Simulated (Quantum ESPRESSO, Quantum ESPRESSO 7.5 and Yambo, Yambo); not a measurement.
# A GW chain in Yambo: Mg2Ge (Fm-3m)

Aim: the G0W0 gap of Mg2Ge (Fm-3m) on PBE, step by step.

Program: Quantum ESPRESSO 7.5 and Yambo 5.3.0. Level of theory: PBE and many-body steps on it, plane waves. Results are calculated unless marked as measured.

The database entry behind the starting cell differs from later determinations by our own check (0.1 to 0.3 % short, probably kX units), so it need not match the best structure at ambient conditions.

### Step 1. The starting structure

It takes space group Fm-3m (No. 225, cubic). Conventional cell: a = 6.378 Å, b = 6.378 Å, c = 6.378 Å, α = 90.00°, β = 90.00°, γ = 90.00°. Mg has 4 Ge at 2.76 Å nearest. Ge has 8 Mg at 2.76 Å nearest. Farther neighbours are not listed.

The cell and positions come from the Crystallography Open Database and are kept as given unless a step says otherwise.

### Step 2. Ground state

This step: Quantum ESPRESSO 7.5; DFT, PBE, plane waves, norm-conserving pseudopotentials.

The ground-state density comes first.

The input, pw.in:

```
&control
  calculation = 'scf'
  prefix = 'x'
  outdir = 'o'
  pseudo_dir = 'pseudo'
/
&system
  ibrav = 0
  nat = 3
  ntyp = 2
  ecutwfc = 116.0
  nbnd = 26
  force_symmorphic = .true.
/
&electrons
  conv_thr = 1e-10
  electron_maxstep = 80
  mixing_beta = 0.5
/
ATOMIC_SPECIES
  Mg 24.305 Mg.upf
  Ge 72.63 Ge.upf
CELL_PARAMETERS angstrom
  0.0000000000 3.1890000000 3.1890000000
  3.1890000000 0.0000000000 3.1890000000
  3.1890000000 3.1890000000 -0.0000000000
ATOMIC_POSITIONS crystal
  Mg 0.2500000000 0.2500000000 0.2500000000
  Mg 0.7500000000 0.7500000000 0.7500000000
  Ge 0.0000000000 0.0000000000 0.0000000000
K_POINTS automatic
  6 6 6 0 0 0
```

Run with:

```sh
$ OMP_NUM_THREADS=1 mpirun -n 4 pw.x -nk 4 -in pw.in > pw.out
```

The log of the run:

```text
Program PWSCF v.7.5 starts

     This program is part of the open-source Quantum ESPRESSO suite
     for quantum simulation of materials; please cite
         "P. Giannozzi et al., J. Phys.:Condens. Matter 21 395502 (2009);
         "P. Giannozzi et al., J. Phys.:Condens. Matter 29 465901 (2017);
         "P. Giannozzi et al., J. Chem. Phys. 152 154105 (2020);
     in publications or presentations arising from this work. More details at
     Message from routine setup:
     using ibrav=0 with symmetry is DISCOURAGED, use correct ibrav instead

     G-vector sticks info

     bravais-lattice index     =            0
     lattice parameter (alat)  =       8.5225  a.u.
     unit-cell volume          =     437.7137 (a.u.)^3
     number of atoms/cell      =            3
     number of atomic types    =            2
     number of electrons       =        42.00
     number of Kohn-Sham states=           26
     kinetic-energy cutoff     =     116.0000  Ry
     charge density cutoff     =     464.0000  Ry
     scf convergence threshold =      1.0E-10
     mixing beta               =       0.5000
     number of iterations used =            8  plain     mixing
     Exchange-correlation= PBE
                           (   1   4   3   4   0   0   0)

     celldm(1)=   8.522527  celldm(2)=   0.000000  celldm(3)=   0.000000
     celldm(4)=   0.000000  celldm(5)=   0.000000  celldm(6)=   0.000000

     crystal axes: (cart. coord. in units of alat)
               a(1) = (   0.000000   0.707107   0.707107 )
               a(2) = (   0.707107   0.000000   0.707107 )
               a(3) = (   0.707107   0.707107  -0.000000 )

     reciprocal axes: (cart. coord. in units 2 pi/alat)
               b(1) = ( -0.707107  0.707107  0.707107 )
               b(2) = (  0.707107 -0.707107  0.707107 )
               b(3) = (  0.707107  0.707107 -0.707107 )
     Pseudo is Norm-conserving, Zval = 10.0
     Generated using ONCVPSP code by D. R. Hamann
     Using radial grid of 1510 points,  4 beta functions with:
     Pseudo is Norm-conserving + core correction, Zval = 22.0
     Generated using ONCVPSP code by D. R. Hamann
     Using radial grid of 1560 points,  6 beta functions with:
     Mg               10.00    24.30500     Mg( 1.00)
     Ge               22.00    72.63000     Ge( 1.00)

     48 Sym. Ops., with inversion, found

   Cartesian axes

     site n.     atom                  positions (alat units)
         1        Mg     tau(   1) = (   0.3535534   0.3535534   0.3535534  )
         2        Mg     tau(   2) = (   1.0606602   1.0606602   1.0606602  )
         3        Ge     tau(   3) = (   0.0000000   0.0000000   0.0000000  )

     number of k points=    16
                       cart. coord. in units 2pi/alat
        k(    1) = (   0.0000000   0.0000000   0.0000000), wk =   0.0092593
        k(    2) = (   0.1178511   0.1178511  -0.1178511), wk =   0.0740741
        k(    3) = (   0.2357023   0.2357023  -0.2357023), wk =   0.0740741
        k(    4) = (  -0.3535534  -0.3535534   0.3535534), wk =   0.0370370
        k(    5) = (   0.2357023   0.0000000  -0.0000000), wk =   0.0555556
        k(    6) = (   0.3535534   0.1178511  -0.1178511), wk =   0.2222222
        k(    7) = (  -0.2357023  -0.4714045   0.4714045), wk =   0.2222222
        k(    8) = (  -0.1178511  -0.3535534   0.3535534), wk =   0.2222222
        k(    9) = (   0.0000000  -0.2357023   0.2357023), wk =   0.1111111
        k(   10) = (   0.4714045   0.0000000  -0.0000000), wk =   0.0555556
     [... 4 further rows ...]
        k(   15) = (  -0.1178511  -0.3535534   0.5892557), wk =   0.2222222
        k(   16) = (  -0.7071068   0.2357023   0.0000000), wk =   0.1111111

     Dense  grid:    74129 G-vectors     FFT dimensions: (  60,  60,  60)

     Initial potential from superposition of free atoms

     starting charge      41.9976, renormalised to      42.0000
     Starting wfcs are   23 randomized atomic wfcs +    3 random wfcs

     per-process dynamical memory:    59.1 Mb

     Self-consistent Calculation

     iteration #  1     ecut=   116.00 Ry     beta= 0.50

     Threshold (ethr) on eigenvalues was too large:
     Diagonalizing with lowered threshold

     total energy              =    -796.91517570 Ry
     estimated scf accuracy    <       0.11706956 Ry

     iteration #  2     ecut=   116.00 Ry     beta= 0.50

     total energy              =    -796.93221540 Ry
     estimated scf accuracy    <       0.00670812 Ry

     iteration #  3     ecut=   116.00 Ry     beta= 0.50

     total energy              =    -796.93277410 Ry
     estimated scf accuracy    <       0.00112700 Ry

     iteration #  4     ecut=   116.00 Ry     beta= 0.50

     total energy              =    -796.93281305 Ry
     estimated scf accuracy    <       0.00008416 Ry

     iteration #  5     ecut=   116.00 Ry     beta= 0.50

     total energy              =    -796.93281725 Ry
     estimated scf accuracy    <       0.00000190 Ry

     iteration #  6     ecut=   116.00 Ry     beta= 0.50

     total energy              =    -796.93281765 Ry
     estimated scf accuracy    <       0.00000093 Ry

     iteration #  7     ecut=   116.00 Ry     beta= 0.50

     total energy              =    -796.93281782 Ry
     estimated scf accuracy    <          3.1E-09 Ry

     iteration #  8     ecut=   116.00 Ry     beta= 0.50

     total energy              =    -796.93281782 Ry
     estimated scf accuracy    <          5.4E-10 Ry

     iteration #  9     ecut=   116.00 Ry     beta= 0.50

     End of self-consistent calculation

          k = 0.0000 0.0000 0.0000 (  9257 PWs)   bands (ev):

  -155.2770-102.4054-102.4054-102.4054 -68.6299 -68.6270 -35.4076 -35.4076
   -35.4076 -35.3938 -35.3938 -35.3938 -16.1336 -16.1336 -16.1336 -16.1155
   -16.1155  -2.2447   7.5212   7.5212   7.5212   8.5667  10.3316  10.3316
    10.3316  13.6739

          k = 0.1179 0.1179-0.1179 (  9270 PWs)   bands (ev):

  -155.2770-102.4054-102.4054-102.4054 -68.6297 -68.6272 -35.4067 -35.4066
   -35.4066 -35.3948 -35.3947 -35.3947 -16.1336 -16.1333 -16.1333 -16.1154
   -16.1154  -2.0155   5.5982   7.2666   7.2666   9.1370  10.7413  10.7413
    11.2789  12.6545

          k = 0.2357 0.2357-0.2357 (  9222 PWs)   bands (ev):

  -155.2770-102.4054-102.4054-102.4054 -68.6292 -68.6278 -35.4044 -35.4042
   -35.4042 -35.3976 -35.3973 -35.3973 -16.1336 -16.1328 -16.1328 -16.1153
   -16.1153  -1.4263   3.5768   6.9150   6.9150   8.7109  10.5504  10.5504
    12.6183  13.5621

          k =-0.3536-0.3536 0.3536 (  9264 PWs)   bands (ev):

     [... further k-points ...]

     highest occupied, lowest unoccupied level (ev):     7.5212    7.6559

!    total energy              =    -796.93281782 Ry
     estimated scf accuracy    <          2.1E-11 Ry

     The total energy is the sum of the following terms:
     one-electron contribution =    -720.71129743 Ry
     hartree contribution      =     347.47108677 Ry
     xc contribution           =     -86.86310765 Ry
     ewald contribution        =    -336.82949950 Ry

     convergence has been achieved in   9 iterations

     XML data file, charge density, pseudopotentials, collected wavefunctions

=------------------------------------------------------------------------------=
   JOB DONE.
=------------------------------------------------------------------------------=
```

Elapsed: 17 s, on 4 MPI ranks of Arm Neoverse V1, shared host; peak memory 0.45 GiB.

This step gave:

```yaml
total_energy: -10842.8234 eV
gap: 0.1347 eV
k_of_the_valence_top: 0, 0, 0
k_of_the_conduction_bottom: 0, -0.5, -0.5
least_direct_gap: 1.045 eV
```

The gap is indirect, with the least direct gap 0.91 eV higher.

### Step 3. Bands along the symmetry lines

Levels along a band path, at the cheap level, show where the edges lie and whether the meshes to come will hold them.

The input, pw.in:

```
&control
  calculation = 'bands'
  prefix = 'x'
  outdir = 'o'
  pseudo_dir = 'pseudo'
/
&system
  ibrav = 0
  nat = 3
  ntyp = 2
  ecutwfc = 116.0
  nbnd = 27
  force_symmorphic = .true.
/
&electrons
  conv_thr = 1e-9
  electron_maxstep = 80
  diago_full_acc = .true.
  diago_thr_init = 5e-6
/
ATOMIC_SPECIES
  Mg 24.305 Mg.upf
  Ge 72.63 Ge.upf
CELL_PARAMETERS angstrom
  0.0000000000 3.1890000000 3.1890000000
  3.1890000000 0.0000000000 3.1890000000
  3.1890000000 3.1890000000 -0.0000000000
ATOMIC_POSITIONS crystal
  Mg 0.2500000000 0.2500000000 0.2500000000
  Mg 0.7500000000 0.7500000000 0.7500000000
  Ge 0.0000000000 0.0000000000 0.0000000000
K_POINTS crystal
  50
  0.00000000 0.00000000 0.00000000 1
  0.06250000 0.00000000 0.06250000 1
  0.12500000 0.00000000 0.12500000 1
  0.18750000 0.00000000 0.18750000 1
  0.25000000 0.00000000 0.25000000 1
  0.31250000 0.00000000 0.31250000 1
  0.37500000 0.00000000 0.37500000 1
  0.43750000 0.00000000 0.43750000 1
  0.50000000 0.00000000 0.50000000 1
  0.51562500 0.03125000 0.51562500 1
  0.53125000 0.06250000 0.53125000 1
  0.54687500 0.09375000 0.54687500 1
  0.56250000 0.12500000 0.56250000 1
  0.57812500 0.15625000 0.57812500 1
  0.59375000 0.18750000 0.59375000 1
  0.60937500 0.21875000 0.60937500 1
  0.62500000 0.25000000 0.62500000 1
  0.37500000 0.37500000 0.75000000 1
  0.32812500 0.32812500 0.65625000 1
  0.28125000 0.28125000 0.56250000 1
  0.23437500 0.23437500 0.46875000 1
  0.18750000 0.18750000 0.37500000 1
  0.14062500 0.14062500 0.28125000 1
  0.09375000 0.09375000 0.18750000 1
  0.04687500 0.04687500 0.09375000 1
  0.00000000 0.00000000 0.00000000 1
  0.06250000 0.06250000 0.06250000 1
  0.12500000 0.12500000 0.12500000 1
  0.18750000 0.18750000 0.18750000 1
  0.25000000 0.25000000 0.25000000 1
  0.31250000 0.31250000 0.31250000 1
  0.37500000 0.37500000 0.37500000 1
  0.43750000 0.43750000 0.43750000 1
  0.50000000 0.50000000 0.50000000 1
  0.50000000 0.46875000 0.53125000 1
  0.50000000 0.43750000 0.56250000 1
  0.50000000 0.40625000 0.59375000 1
  0.50000000 0.37500000 0.62500000 1
  0.50000000 0.34375000 0.65625000 1
  0.50000000 0.31250000 0.68750000 1
  0.50000000 0.28125000 0.71875000 1
  0.50000000 0.25000000 0.75000000 1
  0.50000000 0.21875000 0.71875000 1
  0.50000000 0.18750000 0.68750000 1
  0.50000000 0.15625000 0.65625000 1
  0.50000000 0.12500000 0.62500000 1
  0.50000000 0.09375000 0.59375000 1
  0.50000000 0.06250000 0.56250000 1
  0.50000000 0.03125000 0.53125000 1
  0.50000000 0.00000000 0.50000000 1
```

The log of the run:

```text
[banner, memory and clock lines left out]
Program PWSCF v.7.5 starts

     Atomic positions and unit cell read from directory:
     o/x.save/

     Message from routine setup:
     using ibrav=0 with symmetry is DISCOURAGED, use correct ibrav instead

     G-vector sticks info

     bravais-lattice index     =            0
     lattice parameter (alat)  =       8.5225  a.u.
     unit-cell volume          =     437.7137 (a.u.)^3
     number of atoms/cell      =            3
     number of atomic types    =            2
     number of electrons       =        42.00
     number of Kohn-Sham states=           27
     kinetic-energy cutoff     =     116.0000  Ry
     charge density cutoff     =     464.0000  Ry
     Exchange-correlation= PBE
                           (   1   4   3   4   0   0   0)

     celldm(1)=   8.522527  celldm(2)=   0.000000  celldm(3)=   0.000000
     celldm(4)=   0.000000  celldm(5)=   0.000000  celldm(6)=   0.000000

     crystal axes: (cart. coord. in units of alat)
               a(1) = (   0.000000   0.707107   0.707107 )
               a(2) = (   0.707107   0.000000   0.707107 )
               a(3) = (   0.707107   0.707107  -0.000000 )

     reciprocal axes: (cart. coord. in units 2 pi/alat)
               b(1) = ( -0.707107  0.707107  0.707107 )
               b(2) = (  0.707107 -0.707107  0.707107 )
               b(3) = (  0.707107  0.707107 -0.707107 )
     Pseudo is Norm-conserving, Zval = 10.0
     Generated using ONCVPSP code by D. R. Hamann
     Using radial grid of 1510 points,  4 beta functions with:
     Pseudo is Norm-conserving + core correction, Zval = 22.0
     Generated using ONCVPSP code by D. R. Hamann
     Using radial grid of 1560 points,  6 beta functions with:
     Mg               10.00    24.30500     Mg( 1.00)
     Ge               22.00    72.63000     Ge( 1.00)

     48 Sym. Ops., with inversion, found

   Cartesian axes

     site n.     atom                  positions (alat units)
         1        Mg     tau(   1) = (   0.3535534   0.3535534   0.3535534  )
         2        Mg     tau(   2) = (   1.0606602   1.0606602   1.0606602  )
         3        Ge     tau(   3) = (   0.0000000   0.0000000   0.0000000  )

     number of k points=    50
                       cart. coord. in units 2pi/alat
        k(    1) = (   0.0000000   0.0000000   0.0000000), wk =   0.0400000
        k(    2) = (   0.0000000   0.0883883   0.0000000), wk =   0.0400000
        k(    3) = (   0.0000000   0.1767767   0.0000000), wk =   0.0400000
[...]
[... 38 further rows ...]
        k(   49) = (   0.0441942   0.7071068   0.0000000), wk =   0.0400000
        k(   50) = (   0.0000000   0.7071068   0.0000000), wk =   0.0400000

     Dense  grid:    74129 G-vectors     FFT dimensions: (  60,  60,  60)

     The potential is recalculated from file :
     o/x.save/charge-density

     Starting wfcs are   23 randomized atomic wfcs +    4 random wfcs

     Band Structure Calculation

     End of band structure calculation

          k = 0.0000 0.0000 0.0000 (  9257 PWs)   bands (ev):

  -155.2769-102.4054-102.4054-102.4054 -68.6299 -68.6270 -35.4075 -35.4075
   -35.4075 -35.3938 -35.3938 -35.3938 -16.1335 -16.1335 -16.1335 -16.1154
   -16.1154  -2.2447   7.5212   7.5212   7.5212   8.5667  10.3316  10.3316
    10.3316  13.6507  13.6739

          k = 0.0000 0.0884 0.0000 (  9297 PWs)   bands (ev):

  -155.2769-102.4054-102.4054-102.4054 -68.6299 -68.6271 -35.4076 -35.4076
   -35.4069 -35.3944 -35.3937 -35.3937 -16.1336 -16.1335 -16.1335 -16.1155
[...]
10.5582  12.8508  13.7049

          k = 0.0000 0.1768 0.0000 (  9265 PWs)   bands (ev):

  -155.2769-102.4054-102.4054-102.4054 -68.6298 -68.6272 -35.4078 -35.4078
[...]
11.1200  11.8915  13.8673

          k = 0.0000 0.2652-0.0000 (  9245 PWs)   bands (ev):

[...]
k =-0.0000 0.4419 0.0000 (  9229 PWs)   bands (ev):

[...]
k = 0.0000 0.5303-0.0000 (  9244 PWs)   bands (ev):

[...]
k =-0.0000 0.6187 0.0000 (  9236 PWs)   bands (ev):

[...]
k = 0.5303 0.5303-0.0000 (  9214 PWs)   bands (ev):

[...]
k = 0.1326 0.7071-0.0000 (  9222 PWs)   bands (ev):

[...]
k = 0.0884 0.7071-0.0000 (  9222 PWs)   bands (ev):

[...]
k = 0.0442 0.7071 0.0000 (  9228 PWs)   bands (ev):

  -155.2769-102.4054-102.4054-102.4054 -68.6289 -68.6280 -35.4111 -35.4092
[...]
15.4546  15.9431  16.4983

          k = 0.0000 0.7071 0.0000 (  9272 PWs)   bands (ev):

  -155.2769-102.4054-102.4054-102.4054 -68.6289 -68.6280 -35.4111 -35.4092
   -35.4092 -35.3924 -35.3924 -35.3910 -16.1350 -16.1314 -16.1314 -16.1162
   -16.1143  -0.5375   2.9739   5.4995   5.4995   7.6559   8.0643  15.4447
    15.4447  16.4434  16.5541

     XML data file, pseudopotentials, collected wavefunctions
```

It took 12 s on 4 MPI ranks; peak memory 0.35 GiB; 47 s of CPU time.

This step gave:

```yaml
gap: 0.1347 eV
k_of_the_valence_top: 0, 0, 0
k_of_the_conduction_bottom: 0.5, 0, 0.5
least_direct_gap: 1.045 eV
```

The gap is 0.135 eV, as in the run before at this level.

The electronic bands at the labelled points (eV, zero at the top of the highest filled band):

```csv
point,band 18,band 19,band 20,band 21,band 22,band 23,band 24,band 25
Γ,-9.77,0.00,0.00,0.00,1.05,2.81,2.81,2.81
halfway,-9.10,-2.73,-1.30,-1.30,1.37,1.74,5.12,5.12
X,-8.06,-4.55,-2.02,-2.02,0.13,0.54,7.92,7.92
halfway,-8.05,-4.44,-2.67,-1.94,0.38,1.35,7.19,7.23
U,-8.08,-4.11,-3.52,-1.69,0.70,3.13,6.06,6.10
jump to K,-8.08,-4.11,-3.52,-1.69,0.70,3.13,6.06,6.10
halfway,-9.04,-3.17,-2.01,-0.40,2.28,3.61,3.67,3.70
Γ,-9.77,0.00,0.00,0.00,1.05,2.81,2.81,2.81
halfway,-9.27,-3.01,-0.45,-0.45,1.40,3.25,3.25,4.78
L,-8.52,-4.87,-0.74,-0.74,1.01,2.75,2.75,4.84
halfway,-8.30,-4.48,-2.61,-1.52,2.26,2.37,4.73,5.33
W,-8.03,-3.69,-3.69,-2.72,2.78,3.73,3.78,3.78
halfway,-8.04,-4.33,-2.73,-2.43,1.13,1.64,5.87,6.34
X,-8.06,-4.55,-2.02,-2.02,0.13,0.54,7.92,7.92
```

The electronic bands as a text plot (rows in eV, shown from -8.0 to 4.1 only):

```
    3.9 |                     +++++++      +         +   +++
    3.4 |  ++             +      ++      ++++       +    + +
    2.8 |++              +         ++++++++  +++++++   ++++ +
    2.3 |  +++                  +++                 +++++  +
    1.8 |    +++        +     ++   ++    ++         ++      ++
    1.3 | +   ++       +    ++       +  +  +++++  ++         ++
    0.8 |+      +++++ +  +++          ++        ++            +++
    0.3 |         +++++++                                      ++
   -0.2 |**                     ************
   -0.7 | ****                **   ***  *   ********
   -1.2 |  ** **           ***   **      **       ****
   -1.7 |       ***    ****        **               * **
   -2.2 |    *     ****         *          *         *  *    ****
   -2.7 |     **       **     ** **                   *  ******
   -3.2 |       **       *  **  *           *          **   *
   -3.7 |                 ******             **          ***
   -4.2 |         ***  ****                    *       **   ***
   -4.7 |            **                         *******        **
   -5.2 |
   -5.7 |
   -6.2 |
   -6.7 |
   -7.2 |
   -7.7 |
         Γ           X  U|K            Γ         L        W     X
```

[end of part 1 of 3]

[Paths, hosts, dates, memory and timing lines, banners, echoed tables and standing remarks are left out of the program output.]

[Logs are printed without paths, hosts, clocks, repeated set-up lines and the standing remarks that a program may print on its own settings, such as how far it seeks lower states.]

[Runs of the session that timed out or met a known fault of the program may be left out.]

[Hosts, paths, dates, database ids (printed as entryN), source tags and the programs' standing remarks are cut or masked in the printed files.]
